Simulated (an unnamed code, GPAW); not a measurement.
SiSnSeS sheet (Pm):

```
Sn Se S Si
1.0
     5.29361    0.00000    0.00000
     0.00000    3.71273    0.00000
     0.00000    0.00000   18.98313
Sn Se S Si
1 1 1 1
Direct
  0.03070 0.00000 0.42778
  0.40296 0.50000 0.44784
  0.83857 0.00000 0.55717
  0.55893 0.50000 0.57222
```

**Question.** How large are the leading components of χ(2) far below the gap, by density functional theory with RPBE, without spin-orbit coupling?

**Answer.** By program:

| component | GPAW, RPBE, without local fields, mesh 12×18×1 (nm·pm/V) |
| --- | --- |
| xxx | 64.3 |
| xxz | 76.7 |
| xyy | 15.5 |
| xzz | 7.8 |

Sizes are given without sign. The space group Pm has no centre of inversion. A semilocal gap that is too small makes χ(2) too large.

Cells made by substitution are models, which may or may not match a known phase.

Measured cost of this study's runs, whether or not they are used above (RPBE, SiSnSeS, 4 atoms), all on 1 thread of Arm Neoverse V2, shared host:

| program | run | k-mesh | cutoff | wall time |
| --- | --- | --- | --- | --- |
| unnamed code | cell relaxation | 5×6×1 | 420 eV | 3 min |

Each time is that of one step. Some steps read the files of earlier runs, which need not all be listed here.

[Logs are printed without paths, hosts, clocks, repeated set-up lines and the standing remarks that a program may print on its own settings, such as how far it seeks lower states.]
